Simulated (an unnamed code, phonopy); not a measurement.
# KBr (Fm-3m): thermal expansion from first principles, part 2 of 4

Aim: the lattice, expansion, heat capacity and bulk modulus of KBr as it warms.

Experimental results on record:
- volume expansion coefficient 116.1 1e-6/K and heat capacity C_P per formula unit 52.3 J/mol/K near room temperature (given in “High-Throughput Prediction of Finite-Temperature Properties using the Quasi-Harmonic Approximation”, 2016, arXiv:1603.06924)
- volume expansion coefficient 117.6 1e-6/K near room temperature (given in “Descriptors for thermal expansion in solids”, 2017, arXiv:1701.03966)

unnamed code; DFT LDA, scalar-relativistic, plane waves, PAW.

So far. Step 2 (Probe on a coarse mesh): The start is under -1.6 GPa at this level and looks like an insulator or semiconductor on this mesh.

### 5. Tight relaxation

The thresholds are tightened for a last relaxation ahead of the phonons, and where mesh or smearing change with them the cell follows.

input.yaml

```yaml
crystal:
  lattice:
    - [0.0, 3.187560777, 3.187560777]
    - [3.187560777, 0.0, 3.187560777]
    - [3.187560777, 3.187560777, 0.0]
  atoms:
    - { symbol: K, position: [0.0, 0.0, 0.0] }
    - { symbol: Br, position: [0.5, 0.5, 0.5] }
kpoints:
  mp_grid: { grid: [8, 8, 8] }
hamiltonian:
  xc: lda
scf:
  occupations: { method: fixed }
output:
  forces: true
  stress: true
  eigenvalues: true
relax:
  adjacent_minimum: "off"
  f_tol: 0.001
  max_steps: 60
  cell: { stress_tol: 0.01 }
```

Launch:

```sh
dft run input.yaml --threads 4 --pin off --max-ram 16384MiB --backend cpu --events-out ev --progress --plain --runs-dir out
```

Numbers of over 12 decimals in the logs are rounded to 6 here.

Output:

```text
[...]
Crystal: 2 atoms, lattice volume = 64.775 Å³
Basis set: ecut = 420 eV, 1243 PW (Γ)
Bands: 12, of which v1, the nominal top of the filled ones, is band 8 counted from 1 (7 counted from 0)
Symmetry: 48 space group operations
[...]
k-points: 29 of 512
[...]
k-point 28: bands = [... 4 lower, -9.2807, 0.8489, 0.8489, 0.8637, 8.7525, 8.7525, 9.9289, 10.7144]
--- Relaxed structure (3 steps of the walk, 3 accepted, 1 SCFs on fresh bases) ---
[...]
cell:  # Å, volume = 64.6665 Å³
    - [0, 3.185784, 3.185784]
    - [3.185784, 0, 3.185784]
    - [3.185784, 3.185784, 0]
  atoms:
    - { symbol: K, position: [0, 0, 0] }
    - { symbol: Br, position: [0.500000, 0.500000, 0.500000] }
[key lines of the parts left out:]
SCF converged after 6 iterations
Free energy (F): -4193.637960 eV
Fermi energy:    1.555371 eV
P = ⅓ Tr σ = 0.0002 GPa (0.002 kbar)
```

Wall time 1.4 s (4 threads of Intel Xeon Platinum 8375C at 2.90GHz (Ice Lake), shared host); peak memory 0.39 GiB; 4.6 s of CPU time.

Little changed from the start: no atom moved by 0.005 Å and no cell edge by 0.1 %.

Numbers from this step:

* pressure: 1.80e-4 GPa
* gap on the k-mesh: 4.321 eV
* volume per atom: 32.33 Å³

The residual pressure is 1.8e-4 GPa, small enough for phonons.

### 6. The quasi-harmonic study, cutoff 487.2 eV, k-mesh 8×8×8

The study relaxes the crystal at several strains, solves the phonons on some of them and minimises the free energy at each temperature (static energy, vibrations, the electrons in a metal, and PV under a set pressure); the q-mesh sets how far the force constants reach.

input.yaml, the sections that differ from step 5:

```yaml
crystal:
  lattice:
    - [0.0, 3.1857844804, 3.1857844804]
    - [3.1857844804, 0.0, 3.1857844804]
    - [3.1857844804, 3.1857844804, 0.0]
  atoms:
    - { symbol: K, position: [0.0, 0.0, 0.0] }
    - { symbol: Br, position: [0.5, 0.5, 0.5] }
output:
  eigenvalues: true
phonons:
  method: dfpt
  qmesh: [1, 1, 1]
  temperatures: { t_max: 500.0, t_step: 25 }
  thermal_expansion: {}
# kpoints, hamiltonian, scf: as in step 5
# relax: removed
```

Output:

```text
[...]
Crystal: 2 atoms, lattice volume = 64.666 Å³
Basis set: ecut = 487.2 eV, 1591 PW (Γ), exchange–correlation on 72×72×72 points (8 copies of the dense FFT grid, shifted against one another)
Bands: 12, of which v1, the nominal top of the filled ones, is band 8 counted from 1 (7 counted from 0)
Symmetry: 48 space group operations
[...]
k-points: 29 of 512
[...]
SCF iter   1: F=—  HF=-4193.642405 eV  |F-HF|=—  |Δ(HF+E_count)|=         —  Δρ=5.04e-3  dr2=9.62e-3  ethr=1.77e-3  ⟨swp⟩=5.3  Hψ=1919  notcnv=0  defer=52
[...]
SCF iter   9: F=-4193.639214 eV  HF=-4193.639214 eV  |F-HF|=9.09e-13  |Δ(HF+E_count)|=  3.82e-11  Δρ=3.59e-8  dr2=8.43e-13  ethr=1.00e-12  ⟨swp⟩=8.5  Hψ=2323  notcnv=0
SCF 1 converged in 9 iterations: F = -4193.639214 eV  dr2 = 8.43e-13
[...]
relax step   1: F+E_penalty+E_count = -4193.63921359 eV  Δ(F+E_penalty+E_count) = +0.000e0 eV  max|allowed force component| = 3.103e-29 eV/Å  Δτ_max = 0.0000 Å  (9 SCF iters, accepted)
SCF converged after 9 iterations
Free energy (F): -4193.639214 eV
[...]
Internal energy: -4193.639214 eV  (E = F + TS)
E sigma→0 (E₀):  -4193.639214 eV
Fermi energy:    1.555255 eV
[...]
--- Stress (GPa, compression-positive) ---
        0.000410      -0.000000       0.000000
        0.000000       0.000410      -0.000000
       -0.000000       0.000000       0.000410
  P = ⅓ Tr σ = 0.0004 GPa (0.004 kbar)
--- Band table (eV; the first three rows and the last of 29) ---
  k-point 0: bands = [... 4 lower, -9.3906, 1.5553, 1.5553, 1.5553, 5.8763, 8.9073, 8.9073, 8.9073]
  k-point 1: bands = [... 4 lower, -9.3445, 1.2639, 1.4826, 1.4826, 6.3314, 8.8029, 9.1143, 9.1143]
  k-point 2: bands = [... 4 lower, -9.2390, 0.6991, 1.3169, 1.3169, 7.2463, 8.8658, 9.6919, 9.6919]
  k-point 28: bands = [... 4 lower, -9.2807, 0.8489, 0.8489, 0.8636, 8.7525, 8.7525, 9.9289, 10.7141]
── thermal expansion: 3 new cells, 3 in all ──
thermal expansion: relaxation of cell 2
thermal expansion: relaxation of cell 3
── thermal expansion: 2 new cells, 5 in all ──
thermal expansion: relaxation of cell 4
thermal expansion: lower-state search of cell 4
thermal expansion: phonons of cell 4
thermal expansion: relaxation of cell 5
thermal expansion: phonons of cell 5
── thermal expansion: 8 new cells, 13 in all ──
thermal expansion: relaxation of cell 6
thermal expansion: relaxation of cell 7
thermal expansion: relaxation of cell 8
thermal expansion: relaxation of cell 9
thermal expansion: relaxation of cell 10
thermal expansion: relaxation of cell 11
thermal expansion: relaxation of cell 12
thermal expansion: relaxation of cell 13
thermal expansion: phonons of cell 6
thermal expansion: phonons of cell 7
thermal expansion: phonons of cell 8
thermal expansion: phonons of cell 9
thermal expansion: phonons of cell 10
WARN: thermal expansion: narrow_supercell: the supercell is narrow for a crystal that has a band gap and may be polar, so the expansion can be far off: type phonons.supercell or phonons.qmesh [2, 2, 2] or more in a new run
WARN: thermal expansion: phonon_interpolation_lacks_dipole_term in the phonons of 7 cells: 4, 5, 6, 7, 8, 9, 10
--- Relaxed structure (1 steps of the walk, 1 accepted, 0 SCFs on fresh bases) ---
  F+E_penalty+E_count = -4193.63921359 eV   max|allowed force component| = 3.103e-29 eV/Å
  atoms:
    - { symbol: K, position: [0.0, 0.0, 0.0] }
    - { symbol: Br, position: [0.500000, 0.500000, 0.500000] }
--- Thermal expansion: 13 cells in 3 rounds, 0 GPa ---
  no lower state was reached at cell 4
  without vibrations: a 4.50541, b 4.50541, c 4.50541 Å, V 64.6679 Å³, B 20.27 GPa
  at 0 K: a 4.51928, b 4.51928, c 4.51928 Å, V 65.2668 Å³, B 19.64 GPa
  zero-point expansion: a +0.308, b +0.308, c +0.308, V +0.926 %
      T/K        a/Å        b/Å        c/Å       V/Å³ | expansion of a, b, c, V (1e-6/K)   | that of V in the mean from 25 °C | C_P, C_V (J/mol K of the cell) | B_T, B_S (GPa)
     0.00    4.51928    4.51928    4.51928    65.2668 |    0.00    0.00    0.00    0.00 |  139.26 |     0.000     0.000 |    19.64    19.64
    50.00    4.52213    4.52213    4.52213    65.3906 |   31.22   31.22   31.22   93.65 |  159.99 |    30.993    30.659 |    19.30    19.51
   100.00    4.53131    4.53131    4.53131    65.7896 |   46.75   46.75   46.75  140.25 |  170.79 |    45.240    43.798 |    18.50    19.11
   150.00    4.54270    4.54270    4.54270    66.2870 |   53.15   53.15   53.15  159.46 |  179.13 |    49.806    47.125 |    17.61    18.61
   200.00    4.55536    4.55536    4.55536    66.8425 |   58.04   58.04   58.04  174.11 |  187.27 |    52.430    48.362 |    16.67    18.07
   250.00    4.56915    4.56915    4.56915    67.4515 |   62.98   62.98   62.98  188.95 |  195.98 |    54.625    48.943 |    15.67    17.49
   298.15    4.58362    4.58362    4.58362    68.0941 |   68.44   68.44   68.44  205.33 |       - |    56.799    49.249 |    14.65    16.89
   325.00    4.59226    4.59226    4.59226    68.4801 |   71.98   71.98   71.98  215.93 |  211.12 |    58.138    49.363 |    14.04    16.54
   375.00    4.60970    4.60970    4.60970    69.2631 |   79.98   79.98   79.98  239.94 |  223.40 |    61.072    49.513 |    12.84    15.83
   425.00    4.62936    4.62936    4.62936    70.1531 |   90.87   90.87   90.87  272.62 |  238.37 |    64.955    49.613 |    11.50    15.05
   475.00    4.65218    4.65218    4.65218    71.1958 |  107.06  107.06  107.06  321.17 |  257.57 |    70.623    49.683 |     9.97    14.17
   500.00    4.66530    4.66530    4.66530    71.7997 |  118.74  118.74  118.74  356.23 |  269.60 |    74.686    49.711 |     9.10    13.68
  the static fit leaves 0.001 meV an atom of the energies and, of the stresses, 0.000 GPa of each cell's largest along a strain (root mean squares over the cells), whose Pulay part it has at -0.010 GPa
  vibrations' free energy: its fit leaves 0.0002 meV an atom at the most
  the electrons' free energy at temperature is not in it: every band gap is over 0.52 eV
  free energies summed between the sampled wave vectors
  estimated error of the fitted expansion in any direction: up to 0.626e-6/K, at 500 K (an estimate, not a bound: it was exceeded on models of known expansion)
  by sums over the sampled wave vectors an expansion of the volume parts by up to 260.97e-6/K
  by a static energy of one degree less an expansion of the volume parts by up to 1.74e-6/K
  band gaps on the cells' k-points are 3.943 to 4.411 eV
  narrow_supercell: the supercell is narrow for a crystal that has a band gap and may be polar, so the expansion can be far off: type phonons.supercell or phonons.qmesh [2, 2, 2] or more in a new run
  phonon_interpolation_lacks_dipole_term in the phonons of 7 cells: 4, 5, 6, 7, 8, 9, 10
```

Elapsed: 40 s, on 4 threads; peak memory 0.58 GiB.

Numbers from this step:

| Quantity | Value |
| --- | --- |
| pressure | 4.10e-4 GPa |
| volume expansion coefficient at 298 K | 205.3 1e-6/K |
| C_P at 298 K | 28.40 J/mol-atom/K |
| entropy at 298 K | 50.70 J/mol-atom/K |
| isothermal bulk modulus at 298 K | 14.65 GPa |
| Grüneisen parameter at 298 K | 2.504 |
| volume at 298 K | 34.05 Å³/atom |
| principal linear expansion coefficients at 298 K | 68.44, 68.44, 68.44 1e-6/K |

Strained cells of the study; zero-point energy where phonons were solved; the pressures are stresses at a fixed cutoff and can carry an offset from the finite basis. Expansion cells, by row:

| cell | \|a\| (Å) | \|b\| (Å) | \|c\| (Å) | V (Å³/atom) | E - E_lowest (meV/atom) | pressure, compression positive (GPa) | gap (eV) | zero-point energy (meV/atom) |
| --- | --- | --- | --- | --- | --- | --- | --- | --- |
| 1 | 4.505 | 4.505 | 4.505 | 32.33 | 0 | -0.009 | 4.321 | - |
| 2 | 4.541 | 4.541 | 4.541 | 33.12 | 1.139 | -0.466 | 4.251 | - |
| 3 | 4.47 | 4.47 | 4.47 | 31.57 | 1.198 | 0.505 | 4.393 | - |
| 4 | 4.506 | 4.506 | 4.506 | 32.34 | 0 | -0.016 | 4.32 | 16.41 |
| 5 | 4.528 | 4.528 | 4.528 | 32.83 | 0.467 | -0.307 | 4.276 | 15.85 |
| 6 | 4.541 | 4.541 | 4.541 | 33.11 | 1.119 | -0.462 | 4.252 | 15.54 |
| 7 | 4.577 | 4.577 | 4.577 | 33.89 | 4.321 | -0.857 | 4.186 | 14.68 |
| 8 | 4.612 | 4.612 | 4.612 | 34.69 | 9.462 | -1.207 | 4.122 | 13.83 |
| 9 | 4.649 | 4.649 | 4.649 | 35.52 | 16.41 | -1.513 | 4.061 | 12.99 |
| 10 | 4.685 | 4.685 | 4.685 | 36.36 | 25.02 | -1.782 | 4.001 | 12.16 |
| 11 | 4.461 | 4.461 | 4.461 | 31.39 | 1.85 | 0.637 | 4.411 | - |
| 12 | 4.483 | 4.483 | 4.483 | 31.86 | 0.447 | 0.299 | 4.365 | - |
| 13 | 4.722 | 4.722 | 4.722 | 37.24 | 35.43 | -2.019 | 3.943 | - |

Quasi-harmonic; a, b, c are the run's own cell vectors. Expansion, by row:

| T (K) | a (Å) | b (Å) | c (Å) | alpha (deg) | beta (deg) | gamma (deg) | cell volume (Å³/cell) | alpha_a (1e-6/K) | alpha_b (1e-6/K) | alpha_c (1e-6/K) | alpha_V (1e-6/K) | C_P (J/mol-atom/K) | C_V (J/mol-atom/K) | S (J/mol-atom/K) | B_T (GPa) | B_S (GPa) | Grueneisen | extrapolation | fit error (1e-6/K) |
| --- | --- | --- | --- | --- | --- | --- | --- | --- | --- | --- | --- | --- | --- | --- | --- | --- | --- | --- | --- |
| 0 | 4.519 | 4.519 | 4.519 | 60 | 60 | 60 | 65.27 | 0 | 0 | 0 | 0 | 0 | 0 | 0 | 19.64 | 19.64 | - | 0 | 0 |
| 25 | 4.52 | 4.52 | 4.52 | 60 | 60 | 60 | 65.28 | 11.29 | 11.29 | 11.29 | 33.87 | 5.644 | 5.633 | 2.064 | 19.59 | 19.62 | 2.315 | 0 | 0.01 |
| 50 | 4.522 | 4.522 | 4.522 | 60 | 60 | 60 | 65.39 | 31.22 | 31.22 | 31.22 | 93.65 | 15.5 | 15.33 | 9.316 | 19.3 | 19.51 | 2.322 | 0 | 0.01 |
| 75 | 4.526 | 4.526 | 4.526 | 60 | 60 | 60 | 65.57 | 41.31 | 41.31 | 41.31 | 123.9 | 20.27 | 19.84 | 16.62 | 18.92 | 19.33 | 2.333 | 0 | 0.02 |
| 100 | 4.531 | 4.531 | 4.531 | 60 | 60 | 60 | 65.79 | 46.75 | 46.75 | 46.75 | 140.2 | 22.62 | 21.9 | 22.81 | 18.5 | 19.11 | 2.347 | 0 | 0.02 |
| 125 | 4.537 | 4.537 | 4.537 | 60 | 60 | 60 | 66.03 | 50.34 | 50.34 | 50.34 | 151 | 23.98 | 22.96 | 28.02 | 18.06 | 18.87 | 2.362 | 0 | 0.03 |
| 150 | 4.543 | 4.543 | 4.543 | 60 | 60 | 60 | 66.29 | 53.15 | 53.15 | 53.15 | 159.5 | 24.9 | 23.56 | 32.48 | 17.61 | 18.61 | 2.379 | 0 | 0.04 |
| 175 | 4.549 | 4.549 | 4.549 | 60 | 60 | 60 | 66.56 | 55.64 | 55.64 | 55.64 | 166.9 | 25.61 | 23.94 | 36.37 | 17.15 | 18.35 | 2.397 | 0 | 0.05 |
| 200 | 4.555 | 4.555 | 4.555 | 60 | 60 | 60 | 66.84 | 58.04 | 58.04 | 58.04 | 174.1 | 26.21 | 24.18 | 39.83 | 16.67 | 18.07 | 2.416 | 0 | 0.07 |
| 225 | 4.562 | 4.562 | 4.562 | 60 | 60 | 60 | 67.14 | 60.45 | 60.45 | 60.45 | 181.4 | 26.77 | 24.35 | 42.95 | 16.18 | 17.79 | 2.436 | 0 | 0.08 |
| 250 | 4.569 | 4.569 | 4.569 | 60 | 60 | 60 | 67.45 | 62.98 | 62.98 | 62.98 | 188.9 | 27.31 | 24.47 | 45.8 | 15.67 | 17.49 | 2.458 | 0 | 0.1 |
| 275 | 4.577 | 4.577 | 4.577 | 60 | 60 | 60 | 67.78 | 65.7 | 65.7 | 65.7 | 197.1 | 27.86 | 24.56 | 48.43 | 15.15 | 17.19 | 2.481 | 0 | 0.11 |
| 298.1 | 4.584 | 4.584 | 4.584 | 60 | 60 | 60 | 68.09 | 68.44 | 68.44 | 68.44 | 205.3 | 28.4 | 24.62 | 50.7 | 14.65 | 16.89 | 2.504 | 0 | 0.12 |
| 300 | 4.584 | 4.584 | 4.584 | 60 | 60 | 60 | 68.12 | 68.67 | 68.67 | 68.67 | 206 | 28.44 | 24.63 | 50.88 | 14.61 | 16.87 | 2.506 | 0 | 0.12 |
| 325 | 4.592 | 4.592 | 4.592 | 60 | 60 | 60 | 68.48 | 71.98 | 71.98 | 71.98 | 215.9 | 29.07 | 24.68 | 53.18 | 14.04 | 16.54 | 2.533 | 0 | 0.13 |
| 350 | 4.601 | 4.601 | 4.601 | 60 | 60 | 60 | 68.86 | 75.71 | 75.71 | 75.71 | 227.1 | 29.76 | 24.72 | 55.36 | 13.45 | 16.19 | 2.562 | 0 | 0.14 |
| 375 | 4.61 | 4.61 | 4.61 | 60 | 60 | 60 | 69.26 | 79.98 | 79.98 | 79.98 | 239.9 | 30.54 | 24.76 | 57.44 | 12.84 | 15.83 | 2.594 | 0 | 0.16 |
| 400 | 4.619 | 4.619 | 4.619 | 60 | 60 | 60 | 69.69 | 84.96 | 84.96 | 84.96 | 254.9 | 31.43 | 24.78 | 59.44 | 12.19 | 15.45 | 2.63 | 0 | 0.18 |
| 425 | 4.629 | 4.629 | 4.629 | 60 | 60 | 60 | 70.15 | 90.87 | 90.87 | 90.87 | 272.6 | 32.48 | 24.81 | 61.37 | 11.5 | 15.05 | 2.669 | 0 | 0.2 |
| 450 | 4.64 | 4.64 | 4.64 | 60 | 60 | 60 | 70.65 | 98.06 | 98.06 | 98.06 | 294.2 | 33.74 | 24.83 | 63.26 | 10.76 | 14.63 | 2.713 | 0 | 0.18 |
| 475 | 4.652 | 4.652 | 4.652 | 60 | 60 | 60 | 71.2 | 107.1 | 107.1 | 107.1 | 321.2 | 35.31 | 24.84 | 65.13 | 9.97 | 14.17 | 2.763 | 0 | 0.12 |
| 500 | 4.665 | 4.665 | 4.665 | 60 | 60 | 60 | 71.8 | 118.7 | 118.7 | 118.7 | 356.2 | 37.34 | 24.86 | 66.99 | 9.1 | 13.68 | 2.821 | 0 | 0.63 |

Table of expansion coefficient by temperature; values in 1e-6/K:

| temperature (K) | volume | principal 1 |
| --- | --- | --- |
| 0 | 0 | 0 |
| 25 | 33.9 | 11.3 |
| 50 | 93.7 | 31.2 |
| 75 | 124 | 41.3 |
| 100 | 140 | 46.8 |
| 125 | 151 | 50.3 |
| 150 | 159 | 53.1 |
| 175 | 167 | 55.6 |
| 200 | 174 | 58.0 |
| 225 | 181 | 60.5 |
| 250 | 189 | 63.0 |
| 275 | 197 | 65.7 |
| 298 | 205 | 68.4 |
| 300 | 206 | 68.7 |
| 325 | 216 | 72.0 |
| 350 | 227 | 75.7 |
| 375 | 240 | 80.0 |
| 400 | 255 | 85.0 |
| 425 | 273 | 90.9 |
| 450 | 294 | 98.1 |
| 475 | 321 | 107 |
| 500 | 356 | 119 |

At 298 K the volume expansion is 205 × 10⁻⁶/K and B_T is 14.6 GPa. The log warns that this q-mesh is too narrow, so the figure can be far off. The program raised the cutoff to 487.2 eV by itself: with no cutoff typed, the study takes about 1.16 times the default for its relaxations and scales it with the volume for the phonons.

### 7. Quasi-harmonic fit by phonopy

This step: DFT LDA, scalar-relativistic, plane waves, PAW (phonopy 4.10.0).

Numbers from this step:

- volume expansion coefficient at 300 K: 206.8 1e-6/K
- isothermal bulk modulus at 300 K: 14.56 GPa
- C_P at 300 K: 28.48 J/mol-atom/K
- Grüneisen parameter at 300 K: 2.508

Energy (each curve on its own zero) against volume; values in meV/atom:

| volume (Å³/atom) | static | F at 0 K | F at 300 K | F at 500 K |
| --- | --- | --- | --- | --- |
| 32.34 | 0 | 1.91 | 10.1 | 16.8 |
| 32.83 | 0.47 | 1.82 | 7.88 | 12.7 |
| 33.11 | 1.12 | 2.16 | 6.97 | 10.8 |
| 33.89 | 4.32 | 4.51 | 5.71 | 6.63 |
| 34.69 | 9.46 | 8.8 | 6.19 | 4.06 |
| 35.52 | 16.4 | 14.9 | 8.23 | 2.89 |
| 36.36 | 25.0 | 22.7 | 11.7 | 2.92 |

Phonopy-qha, vinet fit of F(V) at each temperature. Qha vinet, by row:

| T (K) | fitted volume (Å³/atom) | alpha_V (1e-6/K) | B_T (GPa) | C_P (J/mol-atom/K) | Grueneisen |
| --- | --- | --- | --- | --- | --- |
| 75 | 32.79 | 121.6 | 18.94 | 20.27 | 2.292 |
| 100 | 32.9 | 139.1 | 18.53 | 22.7 | 2.331 |
| 125 | 33.02 | 150.3 | 18.09 | 24.07 | 2.355 |
| 150 | 33.14 | 158.9 | 17.64 | 24.98 | 2.375 |
| 175 | 33.28 | 166.5 | 17.17 | 25.67 | 2.394 |
| 200 | 33.42 | 173.8 | 16.68 | 26.26 | 2.413 |
| 225 | 33.57 | 181.3 | 16.18 | 26.81 | 2.435 |
| 250 | 33.72 | 189.1 | 15.66 | 27.35 | 2.457 |
| 275 | 33.89 | 197.5 | 15.12 | 27.9 | 2.481 |
| 300 | 34.06 | 206.8 | 14.56 | 28.48 | 2.508 |
| 325 | 34.24 | 217 | 13.99 | 29.11 | 2.536 |
| 350 | 34.43 | 228.6 | 13.39 | 29.81 | 2.567 |
| 375 | 34.63 | 241.6 | 12.78 | 30.6 | 2.601 |
| 400 | 34.85 | 256.6 | 12.14 | 31.5 | 2.638 |
| 425 | 35.08 | 274 | 11.48 | 32.54 | 2.679 |
| 450 | 35.33 | 294.3 | 10.8 | 33.76 | 2.724 |
| 475 | 35.6 | 318.5 | 10.09 | 35.23 | 2.773 |

The volume expansion coefficient by temperature; values in 1e-6/K:

| temperature (K) | phonopy-qha, Vinet | unnamed code's own study |
| --- | --- | --- |
| 75 | 122 | 124 |
| 100 | 139 | 140 |
| 125 | 150 | 151 |
| 150 | 159 | 159 |
| 175 | 167 | 167 |
| 200 | 174 | 174 |
| 225 | 181 | 181 |
| 250 | 189 | 189 |
| 275 | 198 | 197 |
| 300 | 207 | 206 |
| 325 | 217 | 216 |
| 350 | 229 | 227 |
| 375 | 242 | 240 |
| 400 | 257 | 255 |
| 425 | 274 | 273 |
| 450 | 294 | 294 |
| 475 | 318 | 321 |

The fit gives a volume expansion of 207 × 10⁻⁶/K at 300 K, against 205 at 298 K from the study itself, whose static fit uses more cells.

(Part 2 of 4 ends here.)

[Logs are printed without paths, hosts, clocks, repeated set-up lines and the standing remarks that a program may print on its own settings, such as how far it seeks lower states.]

[Hosts, paths, dates, database ids (printed as entryN), source tags and the programs' standing remarks are cut or masked in the printed files.]

[A step with changed settings may run another functional than the one named; its input shows which.]
